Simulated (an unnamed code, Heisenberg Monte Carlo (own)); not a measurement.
**NiS in P6_3/mmc, not its usual structure: checking a spin model with pencil and paper**

Task: from a short table of exchange couplings for NiS in P6_3/mmc, not its usual structure, derive the molecular field and what follows from it.

Calculated with the unnamed code; PBEsol with U = 6 eV on Ni d; plane-wave spin-polarised DFT, collinear, PAW, exchange couplings from one run's states; PAW set soft_1.

The database entry behind the starting cell differs from later determinations by our own check (about 0.4 % short), so it need not match the best structure at ambient conditions.

In doubt: warnings of the run leave room for a lower electronic state (unnamed code), so energies may not be the lowest and differences between runs may mislead; couplings from runs with rigid moments are approximate, which bears on exchange couplings and what follows from them.

## 1. The starting structure

The structure is hexagonal, space group P6_3/mmc (No. 194). The conventional cell has a = 3.425 Å, b = 3.425 Å, c = 5.340 Å, α = 90.00°, β = 90.00°, γ = 120.00°. Ni has 6 S at 2.39 Å and 2 Ni at 2.67 Å nearest. Nearest to S lie 6 Ni at 2.39 Å. Farther neighbours and most contacts between anions are not listed.

Coordinates:

```cif
data_structure
_symmetry_space_group_name_H-M 'P6_3/mmc'
_symmetry_Int_Tables_number 194
_cell_length_a 3.4250
_cell_length_b 3.4250
_cell_length_c 5.3400
_cell_angle_alpha 90.000
_cell_angle_beta 90.000
_cell_angle_gamma 120.000
_cell_volume 54.25
loop_
_atom_site_label
_atom_site_type_symbol
_atom_site_symmetry_multiplicity
_atom_site_Wyckoff_symbol
_atom_site_fract_x
_atom_site_fract_y
_atom_site_fract_z
_atom_site_occupancy
Ni1 Ni 2 a 0.00000 0.00000 0.00000 1
S1 S 2 c 0.33333 0.66667 0.25000 1
```

## 2. The couplings

The input, input.yaml:

```yaml
crystal:
  lattice:
    - [3.425, 0.0, 0.0]
    - [-1.7125, 2.966137008, 0.0]
    - [0.0, 0.0, 5.34]
  atoms:
    - { symbol: Ni, position: [0.0, 0.0, 0.0], spin: 1.3 }
    - { symbol: Ni, position: [0.0, 0.0, 0.5], spin: -1.3 }
    - { symbol: S, position: [0.3333333333, 0.6666666667, 0.25] }
    - { symbol: S, position: [0.6666666667, 0.3333333333, 0.75] }
magnetization:
  spin_polarized: true
kpoints:
  mp_grid: { grid: [10, 10, 6] }
  band_path:
    path:
      - [0.0, 0.0, 0.0]
      - [0.5, 0.0, 0.0]
      - [0.3333333333, 0.3333333333, 0.0]
      - [0.0, 0.0, 0.0]
      - [0.0, 0.0, 0.5]
      - [0.5, 0.0, 0.5]
      - [0.3333333333, 0.3333333333, 0.5]
    npoints: 11
hamiltonian:
  xc: pbesol
  hubbard:
    sites: [{ species: Ni, l: d, u_eff: 6.0, starting_ns: occupation_matrices }]
    projectors: ortho-atomic
  pseudopotentials: { kind: paw, paw: { folder: soft_1 }, xc_functional: pbe }
scf:
  occupations: { method: fermi_dirac, width: 0.05 }
  lower_state_search: "off"
output:
  write_bands: true
  eigenstates:
    nscf_kmesh: { grid: [10, 10, 6] }
    top_band: c48
    exchange_couplings: { magnetic: [{ species: Ni }] }
checkpoint:
  read: ground.run
```

Run with:

```
dft run input.yaml --threads 4 --pin off --max-ram 8192MiB --backend cpu --events-out ev --progress --plain --runs-dir out
```

Numbers of over 12 decimals in the logs are rounded to 6 here.

Output:

```text
[...]
k-point 1 ↑: bands = [... 20 lower, 10.2629, 11.6250, 11.7991, 11.7991, 14.3896, 14.3896, 16.6831, 17.5695, ... 3 higher]
  k-point 2 ↑: bands = [... 20 lower, 9.9557, 10.5448, 12.2551, 12.2551, 14.2828, 14.2828, 17.2810, 18.2206, ... 3 higher]
  k-point 171 ↓: bands = [... 20 lower, 9.4816, 9.6755, 11.1299, 11.7098, 13.4094, 14.2328, 16.2092, 16.3241, ... 3 higher]
Occupation matrices written to <dir>
[key lines of the parts left out:]
SCF converged after 24 iterations
Magnetization: 0.0000 μB (24.0000 up, 24.0000 down)
Free energy (F): -13376.818796 eV
Fermi energy:    12.818329 eV
```

The job ended after 14 min (4 threads of Arm Neoverse V1, shared host; peak memory 1.6 GiB).

This run about the antiferromagnetic state, at constrained moments, gave the couplings below. The convention is E = −Σ J_ij e_i·e_j over ordered pairs of unit vectors, so every pair counts twice and J > 0 favours parallel moments. The Ni atoms that carry the moments see the same couplings, so one of them stands for all; s is +1 for neighbours whose moment is parallel in this state and −1 for opposed ones.

```tsv
distance (Å)	neighbours z	s	J (meV)
2.67	2	-1	-9.18
3.42	6	+1	2.04
4.34	12	-1	-5.66
5.34	2	+1	-0.112
5.93	6	+1	-0.0457
6.34	12	+1	0.437
6.51	12	-1	0.0371
6.85	6	+1	-0.324
7.35	12	-1	-0.0612
7.98	6	+1	0.351
7.98	6	+1	-1.61
8.01	2	-1	-0.295
8.69	12	+1	0.319
```

Shells beyond 8.69 Å are left out: from this cut on the running sum stays, over the next shells, within 2.5 % of the sum out to 10.5 Å, so closeness to the program's value is partly built in; the exercise shows the formula.

## 3. The molecular field

Replace the neighbours of one spin by their thermal mean, ⟨e_j⟩ = s_j m ẑ. Since each pair enters the energy twice, the spin feels E = −h e_z with h = 2 J₀ m and J₀ = Σ z s J. A classical unit vector in this field has m = L(h/k_BT), and the Langevin function starts as L(x) ≈ x/3. A solution with m ≠ 0 first appears where 2 J₀/(3 k_BT) = 1.

| distance (Å) | z × s × J | term (meV) | running J₀ (meV) | 2 J₀/3k_B (K) |
| --- | --- | --- | --- | --- |
| 2.67 | 2 × (-1) × (-9.18) | 18.4 | 18.4 | 142 |
| 3.42 | 6 × (+1) × (2.04) | 12.2 | 30.6 | 237 |
| 4.34 | 12 × (-1) × (-5.66) | 67.9 | 98.5 | 762 |
| 5.34 | 2 × (+1) × (-0.112) | -0.224 | 98.3 | 760 |
| 5.93 | 6 × (+1) × (-0.0457) | -0.274 | 98.0 | 758 |
| 6.34 | 12 × (+1) × (0.437) | 5.24 | 103 | 799 |
| 6.51 | 12 × (-1) × (0.0371) | -0.445 | 103 | 795 |
| 6.85 | 6 × (+1) × (-0.324) | -1.94 | 101 | 780 |
| 7.35 | 12 × (-1) × (-0.0612) | 0.734 | 102 | 786 |
| 7.98 | 6 × (+1) × (0.351) | 2.11 | 104 | 802 |
| 7.98 | 6 × (+1) × (-1.61) | -9.66 | 94.1 | 728 |
| 8.01 | 2 × (-1) × (-0.295) | 0.59 | 94.6 | 732 |
| 8.69 | 12 × (+1) × (0.319) | 3.83 | 98.5 | 762 |

With k_B = 0.08617 meV/K: T = 2 × 98.48 / (3 × 0.08617) = 762 K. The program, summing all shells, gives 768 K.

## 4. A check against total energies

The energy of a collinear order is −Σ z s J a spin, with the signs s of that order. Summed by program over every pair out to 10.5 Å, against the free energies of self-consistent runs at a smearing of 0.05 eV (meV a magnetic atom, above «antiferro +−»; q in fractions of the reciprocal vectors of the smallest cell; some runs did not keep their typed orbital occupations):

| typed order | from the couplings | self-consistent | largest moment (μB) |
| --- | --- | --- | --- |
| antiferro q=(0,1/2,0) +−+− | 97.0 | 124 | 1.24 |
| antiferro q=(0,1/2,1/2) +−+− | 109 | 133 | 1.32 |
| antiferro q=(0,1/2,0) +−−+ | 103 | 137 | 1.35 |
| ferro ++ | 176 | 230 | 1.18 |

## 5. Results

```json
{
 "J₀ from the table": "98.5 meV",
 "mean-field temperature by hand": "762 K",
 "mean-field temperature of the program": "768 K"
}
```

The table gives J₀ = 98.5 meV and a mean-field temperature of 762 K, 0.77 % from the program's value. Summed by distance, the neighbours at 4.34 Å support the order most, with 67.9 meV. The negative terms, 5 of 13, work against the order and lower J₀ by 12.5 meV together. The couplings miss the energies of the other orders by up to 25 %; leaving out the last 1 Å of pairs moves the sums by up to 0.504 meV. Fluctuations lower the estimate: 628 K by Tyablikov, 603 K by Monte Carlo (own code), smoothed heat-capacity peak and 673 K by its susceptibility peak, against 768 K in mean field.

To bear in mind: In sibling runs with other settings (the kind of rotation, the Hubbard U and strain; 11 of 11 at rigid moments) the mean-field temperature, where this order stays the lowest by its couplings, runs from 615 to 845 K. This exercise is set only for crystals whose listed pairs give the program's mean-field value within 4 %, so that agreement is no test of the method. Temperatures are for classical spins of fixed length. The cell is a database entry; whether it is the phase that this substance takes at low temperature was not checked, so the results belong to this structure alone. The program's own search for lower states was off in the run that this rests on.

[Logs and program files are shortened in this print: banners, set-up blocks, solver, clock and traceback lines can be left out without a mark of their own.]

[Logs are printed without paths, hosts, clocks, repeated set-up lines and the standing remarks that a program may print on its own settings, such as how far it seeks lower states.]

[Hosts, paths, dates, database ids (printed as entryN), source tags and the programs' standing remarks are cut or masked in the printed files.]

[Where a cell is said to come from a database of computed structures, the database is the Materials Project.]
